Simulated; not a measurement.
# CaO (Lime, Fm-3m) under biaxial strain in the (001) plane, part 2 of 3

Aim: how do the optical modes of CaO (Lime, Fm-3m) shift and split under this strain?

DFT PBE, scalar-relativistic, plane waves, PAW; PAW set soft_1.

So far. Step 3 (Tight relaxation): The forces vanish by symmetry and the pressure is -0.005 GPa, within the tolerances set. The cell now holds 14.09 Å³/atom.

## 4. Modes at rest

The modes at rest are the reference of the series, and the response to a field gives the dielectric tensor and the Born charges.

Contents of input.yaml:

```yaml
crystal:
  lattice:
    - [0.0, 2.4154025262, 2.4154025262]
    - [2.4154025262, 0.0, 2.4154025262]
    - [2.4154025262, 2.4154025262, 0.0]
  atoms:
    - { symbol: O, position: [0.5, 0.5, 0.5] }
    - { symbol: Ca, position: [0.0, 0.0, 0.0] }
kpoints:
  mp_grid: { grid: [8, 8, 8] }
hamiltonian:
  xc: pbe
  pseudopotentials: { kind: paw, paw: { folder: soft_1 } }
scf:
  occupations: { method: fixed }
output:
  eigenvalues: true
phonons:
  method: dfpt
  dielectric: true
  rigid_motions: translations
```

Started as:

```bash
$ dft run input.yaml --threads 4 --pin off --max-ram 10240MiB --backend cpu --events-out ev --progress --plain --runs-dir out
```

Numbers of over 12 decimals in the logs are rounded to 6 here.

Output:

```text
[...]
Crystal: 2 atoms, lattice volume = 28.184 Å³
Basis set: ecut = 420 eV, 537 PW (Γ), exchange–correlation on 48×48×48 points (8 copies of the dense FFT grid, shifted against one another)
Bands: 12, of which v1, the nominal top of the filled ones, is band 8 counted from 1 (7 counted from 0)
Symmetry: 48 space group operations
k-points: 59 of 512 (irreducible under 8 space group operations, time reversal used)
[...]
SCF iter   1: F=—  HF=-2388.341670 eV  |F-HF|=—  |Δ(HF+E_count)|=         —  Δρ=1.03e-1  dr2=2.74e0  ethr=3.10e-3  ⟨swp⟩=4.3  Hψ=4154  notcnv=0  defer=4
[...]
SCF iter   8: F=-2387.728563 eV  HF=-2387.728563 eV  |F-HF|=3.91e-11  |Δ(HF+E_count)|=   5.14e-9  Δρ=5.72e-7  dr2=7.60e-11  ethr=1.00e-12  ⟨swp⟩=6.7  Hψ=5138  notcnv=0
SCF 1 converged in 8 iterations: F = -2387.728563 eV  dr2 = 7.60e-11
[...]
DFPT response loops at Γ: preconditioner auto → none (the input reference at scf.mixing.eps_inf says where Resta's filter doesn't serve); β = 0.50; Broyden in place of MSR1
── the response to a field inside a basis, on 8×8×8 k-points: an SCF that follows is theirs, and a resumed run solves both again ──
Bands: 9, of which v1, the nominal top of the filled ones, is band 8 counted from 1 (7 counted from 0)
k-points: 60 of 512 (irreducible under 12 space group operations)
[...]
Eigensolver: Dense (60 Hₖ)
SCF iter   1: F=—  HF=-2387.728537 eV  |F-HF|=—  |Δ(HF+E_count)|=         —  Δρ=3.19e-4  dr2=4.60e-6  ethr=1.00e-1
[...]
SCF iter   4: F=-2387.728542 eV  HF=-2387.728542 eV  |F-HF|=7.58e-9  |Δ(HF+E_count)|=   9.87e-8  Δρ=8.65e-6  dr2=6.20e-9  ethr=8.14e-9
SCF 1 converged in 4 iterations: F = -2387.728542 eV  dr2 = 6.20e-9
[...]
SCF converged after 8 iterations
Free energy (F): -2387.728563 eV
[...]
Internal energy: -2387.728563 eV  (E = F + TS)
E sigma→0 (E₀):  -2387.728563 eV
Fermi energy:    7.535910 eV
[...]
--- Band table (eV; the first three rows and the last of 59) ---
  k-point 0: bands = [... 4 lower, -7.9512, 7.5359, 7.5359, 7.5359, 12.1433, 13.7349, 13.7349, 13.7349]
  k-point 1: bands = [... 4 lower, -7.7471, 7.0088, 7.3328, 7.3328, 12.8230, 13.6929, 13.9925, 13.9925]
  k-point 2: bands = [... 4 lower, -7.3260, 6.0262, 6.8965, 6.8965, 13.7504, 14.2749, 14.6679, 14.6679]
  k-point 58: bands = [... 4 lower, -7.3591, 6.2804, 6.4804, 6.4804, 13.8102, 13.8102, 15.8194, 16.9710]
--- Phonons (Γ-DFPT): 2 representative perturbations + reference, on 59 of 512 k-points (Σ response iterations 7) ---
  k mesh reduced under 8 symmetry operations, with k and −k counted as one. Each operation leaves every solved perturbation unchanged. A smaller set is not considered because the run solves the response to a homogeneous field
  ASR residual: 4.775e-4 → 0.000e0 eV/Å²; symmetrization residual: 1.256e-7 eV/Å²
  ASR residual per site (eV/Å²): 4.78e-4 4.04e-5
  Γ frequencies (cm⁻¹): 0.00 0.00 0.00 255.10 255.10 255.10
  ε∞ (high-frequency dielectric tensor):
        3.787026    -0.000000     0.000000
       -0.000000     3.787026     0.000000
        0.000000     0.000000     3.787026
  ε⁰ (static dielectric tensor: ions relaxed, cell fixed):
       16.764046     0.000000    -0.000000
        0.000000    16.764046     0.000000
       -0.000000     0.000000    16.764046
  ε⁰ − ε∞ (ionic part):
       12.977020     0.000000    -0.000000
        0.000000    12.977020     0.000000
       -0.000000     0.000000    12.977020
  softest optical mode at Γ: 255.10 cm⁻¹; the repairs (sum rule, projections) moved no ω² at Γ by more than (2.85 cm⁻¹)²
  Born effective charges Z* (e; rows j = field, columns β = displacement):
    site 0:
        -2.35175   -0.00000    0.00000
        -0.00000   -2.35175   -0.00000
        -0.00000    0.00000   -2.35175
    site 1:
         2.35175    0.00000   -0.00000
         0.00000    2.35175    0.00000
         0.00000   -0.00000    2.35175
  Z* charge neutrality: 8.574e-4 e pre-enforcement
  solved inside a basis spanned on kpoints, on 8×8×8 k-points, its susceptibility summed on 12×12×12: ε∞ is read to err by 8.9e-3, Z* by 1.1e-2 e (field_mesh: kpoints solves on kpoints); Z* is corrected for what the basis lacks
  optical modes at Γ without the LO–TO term, one row a degenerate level:
      ω (cm⁻¹)  modes    IR ((D/Å)²/amu)
        255.10      3            33.4775
  optical modes at Γ + LO–TO along q̂ = [1.0000, 0.0000, 0.0000]:
      ω (cm⁻¹)  modes    IR ((D/Å)²/amu)
        255.10      2            22.3183
        536.72      1            11.1592
  optical modes at Γ + LO–TO along q̂ = [0.0000, 1.0000, 0.0000]:
      ω (cm⁻¹)  modes    IR ((D/Å)²/amu)
        255.10      2            22.3183
        536.72      1            11.1592
  optical modes at Γ + LO–TO along q̂ = [0.0000, 0.0000, 1.0000]:
      ω (cm⁻¹)  modes    IR ((D/Å)²/amu)
        255.10      2            22.3183
        536.72      1            11.1592
```

Wall time 6.7 s (4 threads of Arm Neoverse V1, shared host); peak memory 0.38 GiB.

In the SCF lines HF is the Harris–Foulkes energy and dr2 the Hartree energy of the density residual, in eV; the loop may stop once dr2 is under the threshold and the program's other checks hold. Hψ counts applications of the Hamiltonian.

Numbers from this step:

```yaml
sum_rule_residual_before_enforcement: 4.78e-4 eV/Å²
miss_of_the_charge_sum_rule: 8.57e-4 e
estimated_error_of_the_dielectric_tensor: 0.008904
estimated_error_of_the_born_charges: 0.01104 e
point_group: m-3m
highest_optical_mode_at_the_zone_centre_no_lo_to_term: 255.1 cm⁻¹
lowest_optical_zone_centre_mode: 255.1 cm⁻¹
mean_high_frequency_dielectric_constant: 3.787
largest_born_charge_third_of_the_trace: -2.352 e
mean_static_dielectric_constant: 16.76
top_of_the_zone_centre_spectrum_with_the_field: 536.7 cm⁻¹
```

Without the LO-TO term. Patterns of degenerate modes are one choice out of their space. The modes at Γ (shares of kinetic energy by element, %):

| mode | frequency (cm⁻¹) | symmetry | O % | Ca % |
| --- | --- | --- | --- | --- |
| 1 | 0.0 | acoustic | 29 | 71 |
| 2 | 0.0 | acoustic | 29 | 71 |
| 3 | 0.0 | acoustic | 29 | 71 |
| 4 | 255.1 | T1u | 71 | 29 |
| 5 | 255.1 | T1u | 71 | 29 |
| 6 | 255.1 | T1u | 71 | 29 |

Displacements in mode 6 (255.1 cm⁻¹), the largest set to 1:
```
O1   0.00  0.00  1.00
Ca2  0.00  0.00 -0.40
```

Optical modes at the zone centre, without and with the macroscopic field of the longitudinal modes; each column is sorted by frequency, so a row need not hold one and the same mode. Modes with and without the field, by row:

| rank among optical modes | no field (cm⁻¹) | q along (1, 0, 0) (cm⁻¹) |
| --- | --- | --- |
| 1 | 255.1 | 255.1 |
| 2 | 255.1 | 255.1 |
| 3 | 255.1 | 536.7 |

Born charge (rows field, columns displacement) (e), principal values of the symmetric part by kind of site:

| atom | atoms with these values | low | middle | high | mean |
| --- | --- | --- | --- | --- | --- |
| O1 | 1 | -2.35 | -2.35 | -2.35 | -2.35 |
| Ca2 | 1 | 2.35 | 2.35 | 2.35 | 2.35 |

In full for O1:

```
-2.35  0.00  0.00
 0.00 -2.35  0.00
 0.00  0.00 -2.35
```

High-frequency dielectric tensor:

```
3.79 0.00 0.00
0.00 3.79 0.00
0.00 0.00 3.79
```

Static dielectric tensor (ions relaxed, fixed cell):

```
16.76  0.00  0.00
 0.00 16.76  0.00
 0.00  0.00 16.76
```

Transverse modes. Infrared lines, with heights relative to the strongest:

| position (cm⁻¹) | label | relative intensity |
| --- | --- | --- |
| 255 | T1u | 100 |

Before it was imposed, the acoustic sum rule was missed by 4.8e-4 eV/Å² and the charge sum rule by 8.6e-4 e. Small misses are needed for a sound result but don't prove that mesh and cutoff are converged. The lowest optical mode is real, 255 cm⁻¹.

## 5. A member of the series: biaxial strain of +4 % in the (001) plane

The cell takes a biaxial strain of +4 % in the (001) plane. The strained lengths are held, while the rest of the cell and the atoms relax.

input.yaml, the sections that differ from step 4:

```yaml
crystal:
  lattice:
    - [0.0, 2.5120186273, 2.3769551113]
    - [2.5120186273, 0.0, 2.3769551113]
    - [2.5120186273, 2.5120186273, 0.0]
  atoms:
    - { symbol: O, position: [0.5, 0.5, 0.5] }
    - { symbol: Ca, position: [0.0, 0.0, 0.0] }
  conventional_axes: [[-1, 1, 1], [1, -1, 1], [1, 1, -1]]
output:
  forces: true
  stress: true
  eigenvalues: true
relax:
  adjacent_minimum: "off"
  f_tol: 0.001
  max_steps: 60
  cell: { stress_tol: 0.01, fix: [a, b, gamma] }
# kpoints, hamiltonian, scf: as in step 4
# phonons: removed
```

Output:

```text
[...]
Crystal: 2 atoms, lattice volume = 29.998 Å³
Basis set: ecut = 420 eV, 583 PW (Γ), exchange–correlation on 48×48×48 points (8 copies of the dense FFT grid, shifted against one another)
Bands: 12, of which v1, the nominal top of the filled ones, is band 8 counted from 1 (7 counted from 0)
Symmetry: 16 space group operations
[...]
k-points: 59 of 512
[...]
k-point 58: bands = [... 4 lower, -8.2247, 5.8241, 6.4493, 6.4493, 10.4733, 14.5424, 15.4230, 16.0000]
--- Relaxed structure (4 steps of the walk, 4 accepted, 2 SCFs on fresh bases) ---
[...]
cell:  # Å, volume = 29.8529 Å³
    - [0.0, 2.5120186273, 2.365431]
    - [2.5120186273, 0, 2.365431]
    - [2.5120186273, 2.5120186273, 0]
  atoms:
    - { symbol: O, position: [0.500000, 0.500000, 0.5] }
    - { symbol: Ca, position: [0, 0, 0] }
[key lines of the parts left out:]
SCF converged after 5 iterations
Free energy (F): -2387.674685 eV
Fermi energy:    7.008088 eV
P = ⅓ Tr σ = -4.6093 GPa (-46.093 kbar)
```

Run time: 2.6 s. Hardware: 4 threads; peak memory 0.29 GiB; 8.8 s of CPU time.

Relaxation path:

| step | energy less that of the first step (eV) | largest force component (eV/Å) | pressure (GPa) | volume (Å³) |
| --- | --- | --- | --- | --- |
| 1 | 0.0000 | 0.0000 | -5.13 | 30.00 |
| 2 | -0.0006 | 0.0000 | -4.72 | 29.89 |
| 3 | -0.0007 | 0.0000 | -4.61 | 29.86 |
| 4* | -0.0005 | 0.0000 | -4.62 | 29.86 |
| 5 | -0.0005 | 0.0000 | -4.61 | 29.85 |
| 6* | -0.0005 | 0.0000 | -4.61 | 29.85 |

Relaxation steps marked * repeat the geometry before them on a plane-wave basis chosen anew for their cell, so energy and pressure can jump there.

The run keeps the 16 symmetry operations that it works with, so distortions that break them were not tested.

| conventional cell, symmetrised | before | after | change |
| --- | --- | --- | --- |
| a (Å) | 3.553 | 3.553 | +0.0 % |
| b (Å) | 3.553 | 3.553 | +0.0 % |
| c (Å) | 4.754 | 4.731 | -0.5 % |
| volume (Å³/atom) | 15.00 | 14.93 | -0.5 % |

The relaxed structure:

```xyz
2
Lattice="0.0000 2.5120 2.3654 2.5120 0.0000 2.3654 2.5120 2.5120 0.0000" Properties=species:S:1:pos:R:3 pbc="T T T"
O     2.5120    2.5120    2.3654
Ca    0.0000    0.0000    0.0000
```

This step gave:

* pressure: -4.609 GPa
* gap on the k-mesh: 3.465 eV
* volume per atom: 14.93 Å³

The forces vanish by symmetry.

The cell shrank by 0.5 % in volume.

## 6. Zone-centre modes of the member: biaxial strain of +4 % in the (001) plane

The zone-centre modes follow for biaxial strain of +4 % in the (001) plane, with the response to a field.

input.yaml, the sections that differ from step 5:

```yaml
crystal:
  lattice:
    - [0.0, 2.5120186273, 2.3654311823]
    - [2.5120186273, 0.0, 2.3654311823]
    - [2.5120186273, 2.5120186273, 0.0]
  atoms:
    - { symbol: O, position: [0.5, 0.5, 0.5] }
    - { symbol: Ca, position: [0.0, 0.0, 0.0] }
output:
  eigenvalues: true
phonons:
  method: dfpt
  dielectric: true
  rigid_motions: translations
# kpoints, hamiltonian, scf: as in step 5
# relax: removed
```

Output:

```text
[...]
Crystal: 2 atoms, lattice volume = 29.853 Å³
Basis set: ecut = 420 eV, 583 PW (Γ), exchange–correlation on 48×48×48 points (8 copies of the dense FFT grid, shifted against one another)
Bands: 12, of which v1, the nominal top of the filled ones, is band 8 counted from 1 (7 counted from 0)
Symmetry: 16 space group operations
k-points: 150 of 512 (irreducible under 2 space group operations, time reversal used)
[...]
SCF iter   1: F=—  HF=-2388.346058 eV  |F-HF|=—  |Δ(HF+E_count)|=         —  Δρ=1.05e-1  dr2=3.04e0  ethr=3.10e-3  ⟨swp⟩=4.2  Hψ=10574  notcnv=0  defer=13
[...]
SCF iter   9: F=-2387.674685 eV  HF=-2387.674685 eV  |F-HF|=4.77e-11  |Δ(HF+E_count)|=  2.53e-10  Δρ=3.75e-7  dr2=5.60e-11  ethr=1.00e-12  ⟨swp⟩=8.3  Hψ=11905  notcnv=0
SCF 1 converged in 9 iterations: F = -2387.674685 eV  dr2 = 5.60e-11
[...]
NSCF: frozen V_eff on 3 k-points
[...]
Bands: 9, of which v1, the nominal top of the filled ones, is band 8 counted from 1 (7 counted from 0)
k-points: 144 of 512 (irreducible under 4 space group operations)
[...]
Eigensolver: Dense (144 Hₖ)
SCF iter   1: F=—  HF=-2387.674882 eV  |F-HF|=—  |Δ(HF+E_count)|=         —  Δρ=3.06e-4  dr2=4.56e-6  ethr=1.00e-1
[...]
SCF iter   4: F=-2387.674887 eV  HF=-2387.674887 eV  |F-HF|=7.63e-9  |Δ(HF+E_count)|=   7.11e-8  Δρ=8.46e-6  dr2=6.46e-9  ethr=8.84e-9
SCF 1 converged in 4 iterations: F = -2387.674887 eV  dr2 = 6.46e-9
[...]
SCF converged after 9 iterations
Free energy (F): -2387.674685 eV
[...]
Internal energy: -2387.674685 eV  (E = F + TS)
E sigma→0 (E₀):  -2387.674685 eV
Fermi energy:    7.008082 eV
[...]
--- Band table (eV; the first three rows and the last of 150) ---
  k-point 0: bands = [... 4 lower, -8.4592, 6.8917, 6.8917, 7.0081, 11.0049, 12.8826, 12.8826, 13.2407]
  k-point 1: bands = [... 4 lower, -8.2954, 6.4145, 6.7126, 6.7806, 11.6645, 12.9229, 13.1441, 13.3742]
  k-point 2: bands = [... 4 lower, -7.9419, 5.4840, 6.3262, 6.3555, 12.9269, 13.1357, 13.8245, 13.9170]
  k-point 149: bands = [... 4 lower, -8.2247, 5.8241, 6.4493, 6.4493, 10.4734, 14.5424, 15.4230, 16.0000]
[...]
ASR residual: 2.986e-4 → 0.000e0 eV/Å²; symmetrization residual: 7.105e-7 eV/Å²
  ASR residual per site (eV/Å²): 2.99e-4 4.85e-6
  Γ frequencies (cm⁻¹): 0.00 0.00 0.00 158.85 158.85 309.06
  ε∞ (high-frequency dielectric tensor):
        3.756482     0.000000     0.000000
        0.000000     3.756482     0.000000
        0.000000     0.000000     3.805761
  ε⁰ (static dielectric tensor: ions relaxed, cell fixed):
       33.500167     0.000000     0.000000
        0.000000    33.500167     0.000000
        0.000000     0.000000    12.910559
  ε⁰ − ε∞ (ionic part):
       29.743685     0.000000     0.000000
        0.000000    29.743685     0.000000
        0.000000     0.000000     9.104799
[...]
Born effective charges Z* (e; rows j = field, columns β = displacement):
    site 0:
        -2.28175    0.00000    0.00000
         0.00000   -2.28175    0.00000
         0.00000    0.00000   -2.45620
    site 1:
         2.28175    0.00000    0.00000
         0.00000    2.28175    0.00000
         0.00000    0.00000    2.45620
  Z* charge neutrality: 1.025e-3 e pre-enforcement
[...]
optical modes at Γ without the LO–TO term, one row a degenerate level:
      ω (cm⁻¹)  modes    IR ((D/Å)²/amu)
        158.85      2            21.0094
        309.06      1            12.1723
  optical modes at Γ + LO–TO along q̂ = [1.0000, 0.0000, 0.0000]:
      ω (cm⁻¹)  modes    IR ((D/Å)²/amu)
        158.85      1            10.5047
        309.06      1            12.1723
        474.37      1            10.5047
  optical modes at Γ + LO–TO along q̂ = [0.0000, 1.0000, 0.0000]:
      ω (cm⁻¹)  modes    IR ((D/Å)²/amu)
        158.85      1            10.5047
        309.06      1            12.1723
        474.37      1            10.5047
  optical modes at Γ + LO–TO along q̂ = [0.0000, 0.0000, 1.0000]:
      ω (cm⁻¹)  modes    IR ((D/Å)²/amu)
        158.85      2            21.0094
        569.23      1            12.1723
```

It took 17 s on 4 threads; peak memory 0.52 GiB; 65 s of CPU time.

This step gave:

```
sum-rule residual before enforcement                    : 2.99e-4 eV/Å²
miss of the charge sum rule                             : 0.001025 e
estimated error of the dielectric tensor                : 0.008980
estimated error of the Born charges                     : 0.01121 e
point group                                             : 4/mmm
highest optical mode at the zone centre (no LO-TO term) : 309.1 cm⁻¹
lowest optical zone-centre mode                         : 158.8 cm⁻¹
mean high-frequency dielectric constant                 : 3.773
largest Born charge (third of the trace)                : -2.340 e
mean static dielectric constant                         : 26.64
top of the zone-centre spectrum with the field          : 569.2 cm⁻¹
```

Without the LO-TO term. Patterns of degenerate modes are one choice out of their space. The modes at Γ (shares of kinetic energy by element, %):

| mode | frequency (cm⁻¹) | symmetry | O % | Ca % |
| --- | --- | --- | --- | --- |
| 1 | 0.0 | acoustic | 29 | 71 |
| 2 | 0.0 | acoustic | 29 | 71 |
| 3 | 0.0 | acoustic | 29 | 71 |
| 4 | 158.8 | Eu | 71 | 29 |
| 5 | 158.8 | Eu | 71 | 29 |
| 6 | 309.1 | A2u | 71 | 29 |

Displacements in mode 5 (158.8 cm⁻¹), the largest set to 1:
```
O1   0.00  1.00  0.00
Ca2  0.00 -0.40  0.00
```

Displacements in mode 6 (309.1 cm⁻¹), the largest set to 1:
```
O1   0.00  0.00  1.00
Ca2  0.00  0.00 -0.40
```

Transverse modes. Lines of the infrared spectrum (strongest = 100):

| position (cm⁻¹) | label | relative intensity |
| --- | --- | --- |
| 159 | Eu | 100 |
| 309 | A2u | 58 |

Without the LO-TO term the lowest optical mode is real, 159 cm⁻¹, and the highest lies at 309.1 cm⁻¹.

## 7. Relaxation of a member: biaxial strain of -4 % in the (001) plane

The cell takes a biaxial strain of -4 % in the (001) plane. The strained lengths are held, while the rest of the cell and the atoms relax.

input.yaml, the sections that differ from step 6:

```yaml
crystal:
  lattice:
    - [0.0, 2.318786425, 2.4599852191]
    - [2.318786425, 0.0, 2.4599852191]
    - [2.318786425, 2.318786425, 0.0]
  atoms:
    - { symbol: O, position: [0.5, 0.5, 0.5] }
    - { symbol: Ca, position: [0.0, 0.0, 0.0] }
  conventional_axes: [[-1, 1, 1], [1, -1, 1], [1, 1, -1]]
output:
  forces: true
  stress: true
  eigenvalues: true
relax:
  adjacent_minimum: "off"
  f_tol: 0.001
  max_steps: 60
  cell: { stress_tol: 0.01, fix: [a, b, gamma] }
# kpoints, hamiltonian, scf: as in step 6
# phonons: removed
```

Output:

```text
[...]
Crystal: 2 atoms, lattice volume = 26.454 Å³
Basis set: ecut = 420 eV, 533 PW (Γ), exchange–correlation on 48×48×48 points (8 copies of the dense FFT grid, shifted against one another)
Bands: 12, of which v1, the nominal top of the filled ones, is band 8 counted from 1 (7 counted from 0)
Symmetry: 16 space group operations
[...]
k-points: 59 of 512
[...]
k-point 58: bands = [... 4 lower, -7.2101, 6.6466, 7.9263, 7.9263, 11.9573, 16.5272, 17.3456, 17.9650]
--- Relaxed structure (5 steps of the walk, 5 accepted, 2 SCFs on fresh bases) ---
[...]
cell:  # Å, volume = 26.6305 Å³
    - [0.0, 2.318786425, 2.476439]
    - [2.318786425, 0.0, 2.476439]
    - [2.318786425, 2.318786425, 0.0]
  atoms:
    - { symbol: O, position: [0.500000, 0.500000, 0.5] }
    - { symbol: Ca, position: [0, 0, 0] }
[key lines of the parts left out:]
SCF converged after 5 iterations
Free energy (F): -2387.653093 eV
Fermi energy:    8.230474 eV
P = ⅓ Tr σ = 7.9105 GPa (79.105 kbar)
```

The job ended after 2.9 s (4 threads; peak memory 0.29 GiB; 9.8 s of CPU time).

Step by step:

| step | energy less that of the first step (eV) | largest force component (eV/Å) | pressure (GPa) | volume (Å³) |
| --- | --- | --- | --- | --- |
| 1 | 0.0000 | 0.0000 | 8.61 | 26.45 |
| 2 | -0.0004 | 0.0000 | 8.08 | 26.58 |
| 3 | -0.0004 | 0.0000 | 7.92 | 26.62 |
| 4 | -0.0004 | 0.0000 | 7.91 | 26.62 |
| 5* | -0.0006 | 0.0000 | 7.94 | 26.62 |
| 6 | -0.0006 | 0.0000 | 7.91 | 26.63 |
| 7* | -0.0006 | 0.0000 | 7.91 | 26.63 |

Relaxation steps marked * repeat the geometry before them on a plane-wave basis chosen anew for their cell, so energy and pressure can jump there.

The run keeps the 16 symmetry operations that it works with, so distortions that break them were not tested.

| conventional cell, symmetrised | before | after | change |
| --- | --- | --- | --- |
| a (Å) | 3.279 | 3.279 | -0.0 % |
| b (Å) | 3.279 | 3.279 | -0.0 % |
| c (Å) | 4.920 | 4.953 | +0.7 % |
| volume (Å³/atom) | 13.23 | 13.32 | +0.7 % |

Final coordinates:

```cif
data_structure
_symmetry_space_group_name_H-M 'P 1'
_symmetry_Int_Tables_number 1
_cell_length_a 3.3926
_cell_length_b 3.3926
_cell_length_c 3.2793
_cell_angle_alpha 61.099
_cell_angle_beta 61.099
_cell_angle_gamma 57.802
_cell_volume 26.63
loop_
_atom_site_label
_atom_site_type_symbol
_atom_site_fract_x
_atom_site_fract_y
_atom_site_fract_z
_atom_site_occupancy
O1 O 0.50000 0.50000 0.50000 1
Ca2 Ca 0.00000 0.00000 0.00000 1
```

This step gave:

- pressure: 7.911 GPa
- gap on the k-mesh: 3.539 eV
- volume per atom: 13.32 Å³

The forces vanish by symmetry.

The cell grew by 0.7 % in volume.

(Continued in part 3 of 3.)

[Logs are printed without paths, hosts, clocks, repeated set-up lines and the standing remarks that a program may print on its own settings, such as how far it seeks lower states.]

[Hosts, paths, dates, database ids (printed as entryN), source tags and the programs' standing remarks are cut or masked in the printed files.]
